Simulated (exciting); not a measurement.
# Electron–core-hole interaction in the O K spectrum of AlBO3

How far do the exchange and direct terms reshape the O K edge of AlBO3?

Method: X-ray absorption, core-level Bethe-Salpeter equation, exchange and statically screened direct term, Tamm-Dancoff, all-electron LAPW+lo LDA, in exciting sodium.

### 1. The starting structure

It takes space group R-3c (No. 167, trigonal). Conventional cell: a = 4.464 Å, b = 4.464 Å, c = 13.745 Å, α = 90.00°, β = 90.00°, γ = 120.00°. Nearest to Al lie 6 O at 1.92 Å. Nearest to O lie 1 B at 1.38 Å and 2 Al at 1.92 Å. Nearest to B lie 3 O at 1.38 Å. Farther neighbours and most contacts between anions are not listed.

Coordinates:

```
Al O B
1.0
     2.23190    1.28859    4.58167
    -2.23190    1.28859    4.58167
     0.00000   -2.57718    4.58167
Al O B
2 6 2
Direct
  0.50000 0.50000 0.50000
  0.00000 0.00000 0.00000
  0.44098 0.75000 0.05902
  0.75000 0.05902 0.44098
  0.05902 0.44098 0.75000
  0.55902 0.25000 0.94098
  0.25000 0.94098 0.55902
  0.94098 0.55902 0.25000
  0.75000 0.75000 0.75000
  0.25000 0.25000 0.25000
```

Differences between curves are given as r.m.s. difference over r.m.s. height.

### 2. The self-consistent potential

The species files are the program's own, with muffin-tin radii set in the input.

File input.xml:

```
<input>
  <title>AlBO3</title>
  <structure speciespath="." autormt="false" epslat="1.0e-5">
    <crystal>
      <basevect>4.2176797368 2.4350785314 8.6580951928</basevect>
      <basevect>-4.2176797368 2.4350785314 8.6580951928</basevect>
      <basevect>0.0000000000 -4.8701570628 8.6580951928</basevect>
    </crystal>
    <species speciesfile="Al.xml" rmt="1.833">
      <atom coord="0.5000000000 0.5000000000 0.5000000000"/>
      <atom coord="0.0000000000 0.0000000000 0.0000000000"/>
    </species>
    <species speciesfile="O.xml" rmt="1.264">
      <atom coord="0.4409800000 0.7500000000 0.0590200000"/>
      <atom coord="0.7500000000 0.0590200000 0.4409800000"/>
      <atom coord="0.0590200000 0.4409800000 0.7500000000"/>
      <atom coord="0.5590200000 0.2500000000 0.9409800000"/>
      <atom coord="0.2500000000 0.9409800000 0.5590200000"/>
      <atom coord="0.9409800000 0.5590200000 0.2500000000"/>
    </species>
    <species speciesfile="B.xml" rmt="1.264">
      <atom coord="0.7500000000 0.7500000000 0.7500000000"/>
      <atom coord="0.2500000000 0.2500000000 0.2500000000"/>
    </species>
  </structure>
  <groundstate do="fromscratch" xctype="LDA_PW" ngridk="3 3 3" rgkmax="6.5" gmaxvr="14" nempty="8" swidth="0.001" maxscl="100" epsengy="1e-5"/>
</input>
```

The run is started by

```
OMP_NUM_THREADS=1 mpirun -n 2 exciting
```

What it wrote:

```text
EXCITING SODIUM started
********************************************************************************
* Ground-state run starting from atomic densities                              *
********************************************************************************
+ Starting initialization                                                      +
 Lattice vectors (cartesian) :
      4.2176797368      2.4350785314      8.6580951928
     -4.2176797368      2.4350785314      8.6580951928
      0.0000000000     -4.8701570628      8.6580951928
 Reciprocal lattice vectors (cartesian) :
      0.7448627799      0.4300467265      0.2419002166
     -0.7448627799      0.4300467265      0.2419002166
     -0.0000000000     -0.8600934530      0.2419002166
 Unit cell volume                           :     533.5316378954
 Brillouin zone volume                      :       0.4649212827
 Species :    1 (Al)
     parameters loaded from                 :    Al.xml
     name                                   :    aluminium
     nuclear charge                         :     -13.00000000
     electronic charge                      :      13.00000000
     atomic mass                            :   49184.33493000
     muffin-tin radius                      :       1.83300000
     # of radial points in muffin-tin       :     300
     atomic positions (lattice) :
       1 :   0.00000000  0.00000000  0.00000000
       2 :   0.50000000  0.50000000  0.50000000
 Species :    2 (O)
     parameters loaded from                 :    O.xml
     name                                   :    oxygen
     nuclear charge                         :      -8.00000000
     electronic charge                      :       8.00000000
     atomic mass                            :   29165.12203000
     muffin-tin radius                      :       1.26400000
     # of radial points in muffin-tin       :     250
     atomic positions (lattice) :
       1 :   0.94098000  0.25000000  0.55902000
       2 :   0.25000000  0.55902000  0.94098000
       3 :   0.55902000  0.94098000  0.25000000
       4 :   0.05902000  0.75000000  0.44098000
       5 :   0.75000000  0.44098000  0.05902000
       6 :   0.44098000  0.05902000  0.75000000
 Species :    3 (B)
     parameters loaded from                 :    B.xml
     name                                   :    boron
     nuclear charge                         :      -5.00000000
     electronic charge                      :       5.00000000
     atomic mass                            :   19707.24741000
     muffin-tin radius                      :       1.26400000
     # of radial points in muffin-tin       :     250
     atomic positions (lattice) :
       1 :   0.25000000  0.25000000  0.25000000
       2 :   0.75000000  0.75000000  0.75000000
 Total number of atoms per unit cell        :      10
 Spin treatment                             :    spin-unpolarised
 Number of Bravais lattice symmetries       :      12
 Number of crystal symmetries               :      12
 k-point grid                               :       3    3    3
 Total number of k-points                   :       6
 k-point set is reduced with crystal symmetries
 R^MT_min * |G+k|_max (rgkmax)              :       6.50000000
 Species with R^MT_min                      :       2 (O)
 Maximum |G+k| for APW functions            :       5.14240506
 Maximum |G| for potential and density      :      14.00000000
 G-vector grid sizes                        :      45    45    45
 Total number of G-vectors                  :   24699
 Maximum angular momentum used for
     APW functions                          :       8
     computing H and O matrix elements      :       8
     potential and density                  :       8
     inner part of muffin-tin               :       2
 Total nuclear charge                       :     -84.00000000
 Total electronic charge                    :      84.00000000
 Total core charge                          :      24.00000000
 Total valence charge                       :      60.00000000
 Number of empty states                     :       8
 Total number of valence states             :      39
 Maximum Hamiltonian size                   :    1276
 Maximum number of plane-waves              :    1230
 Total number of local-orbitals             :      46
 Exchange-correlation type                  :       3
     Perdew-Wang, Phys. Rev. B 45, 13244 (1992)
 Smearing scheme                            :    Gaussian
 Smearing width                             :       0.00100000
 Using multisecant Broyden potential mixing
+ Ending initialization                                                        +
********************************************************************************
* Groundstate module started                                                   *
********************************************************************************
 Output level for this task is set to normal
+ Self-consistent loop started                                                 +
 Density and potential initialised from atomic data
+ SCF iteration number :    1                                                  +
 Total energy                               :      -993.98464168
 _______________________________________________________________
 Fermi energy                               :         0.26392218
 Kinetic energy                             :       977.23275741
 Coulomb energy                             :     -1877.92955914
 Exchange energy                            :       -87.19602692
 Correlation energy                         :        -6.09181303
 DOS at Fermi energy (states/Ha/cell)       :         0.00000000
 Electron charges :
     core                                   :        24.00000000
     core leakage                           :         0.01292217
     valence                                :        60.00000000
     interstitial                           :        18.71373916
     charge in muffin-tin spheres :
                  atom     1    Al          :        10.50617932
                  atom     2    Al          :        10.50617932
                  atom     3     O          :         6.42985348
                  atom     4     O          :         6.42985348
                  atom     5     O          :         6.42985348
                  atom     6     O          :         6.42985348
                  atom     7     O          :         6.42985348
                  atom     8     O          :         6.42985348
                  atom     9     B          :         2.84739066
                  atom    10     B          :         2.84739066
     total charge in muffin-tins            :        65.28626084
     total charge                           :        84.00000000
 Estimated fundamental gap                  :         0.29448394
        valence-band maximum at    1      0.0000  0.0000  0.0000
     conduction-band minimum at    1      0.0000  0.0000  0.0000
[... further iterations ...]
| Convergence targets achieved. Performing final SCF iteration                 +
 Total energy                               :      -982.55295816
 _______________________________________________________________
 Fermi energy                               :         0.31631756
 Kinetic energy                             :       980.41403574
 Coulomb energy                             :     -1870.96902476
 Exchange energy                            :       -85.95677067
 Correlation energy                         :        -6.04119847
 DOS at Fermi energy (states/Ha/cell)       :         0.00000000
 Electron charges :
     core                                   :        24.00000000
     core leakage                           :         0.01253012
     valence                                :        60.00000000
     interstitial                           :        20.38899328
     charge in muffin-tin spheres :
                  atom     1    Al          :        10.66813562
                  atom     2    Al          :        10.66813562
                  atom     3     O          :         6.06805449
                  atom     4     O          :         6.06805449
                  atom     5     O          :         6.06805449
                  atom     6     O          :         6.06805449
                  atom     7     O          :         6.06805449
                  atom     8     O          :         6.06805449
                  atom     9     B          :         2.93320426
                  atom    10     B          :         2.93320426
     total charge in muffin-tins            :        63.61100672
     total charge                           :        84.00000000
 Estimated fundamental gap                  :         0.21219753
        valence-band maximum at    1      0.0000  0.0000  0.0000
     conduction-band minimum at    5      0.3333  0.3333  0.3333
+ Self-consistent loop stopped                                                 +
 STATE.OUT is written
********************************************************************************
* Groundstate module stopped                                                   *
********************************************************************************
 Total time spent (seconds)                 :       399.25
- CAUTION! Warnings have been written in file WARNING.OUT !                    -
| EXCITING SODIUM stopped                                                      =
```

It took 6.7 min on 2 MPI ranks of Intel Xeon at 2.50GHz (Skylake/Cascade Lake), shared host.

The warnings file holds hints only, no warning.

The mesh shows a gap of 5.77 eV. Core levels (Dirac, from the valence top):

```csv
atom,level,energy (eV)
Al,1s1/2,-1496.9
Al,2s1/2,-100.1
O,1s1/2,-500.2
B,1s1/2,-170.2
```

### 3. A richer basis for the empty states

Each species file gets more local orbitals, built from u and its energy derivative at 0.15 Ha and u at 0.9 Ha.

input.xml is that of step 2.

File SPECIES.xml, added lines:

```
<lo l="L">  <!-- L = 0, 1, 2 -->
  <wf matchingOrder="0" trialEnergy="0.1500" searchE="false"/>
  <wf matchingOrder="1" trialEnergy="0.1500" searchE="false"/>
  <wf matchingOrder="0" trialEnergy="0.9000" searchE="false"/>
</lo>
```

The run is started by

```
OMP_NUM_THREADS=1 mpirun -n 2 exciting
```

What it wrote:

```text
EXCITING SODIUM started
********************************************************************************
* Ground-state run starting from atomic densities                              *
********************************************************************************
+ Starting initialization                                                      +
[... lattice and species ...]
 Spin treatment                             :    spin-unpolarised
 Number of Bravais lattice symmetries       :      12
[...]
+ Self-consistent loop stopped                                                 +
 STATE.OUT is written
********************************************************************************
* Groundstate module stopped                                                   *
********************************************************************************
 Total time spent (seconds)                 :       341.85
- CAUTION! Warnings have been written in file WARNING.OUT !                    -
| EXCITING SODIUM stopped                                                      =
[key lines of the parts left out:]
Total energy                               :      -982.55522411
Fermi energy                               :         0.31660172
```

Run time: 5.7 min. Hardware: 2 MPI ranks.

Against the first ground state the total energy moves by -6 meV an atom and the gap by 0.00 eV.

(Part 1 of 3 ends here.)

[Banner, clock and machine lines of the logs are left out without a mark of their own.]

[Logs are printed without paths, hosts, clocks, repeated set-up lines and the standing remarks that a program may print on its own settings, such as how far it seeks lower states.]

[Hosts, paths, dates, database ids (printed as entryN), source tags and the programs' standing remarks are cut or masked in the printed files.]
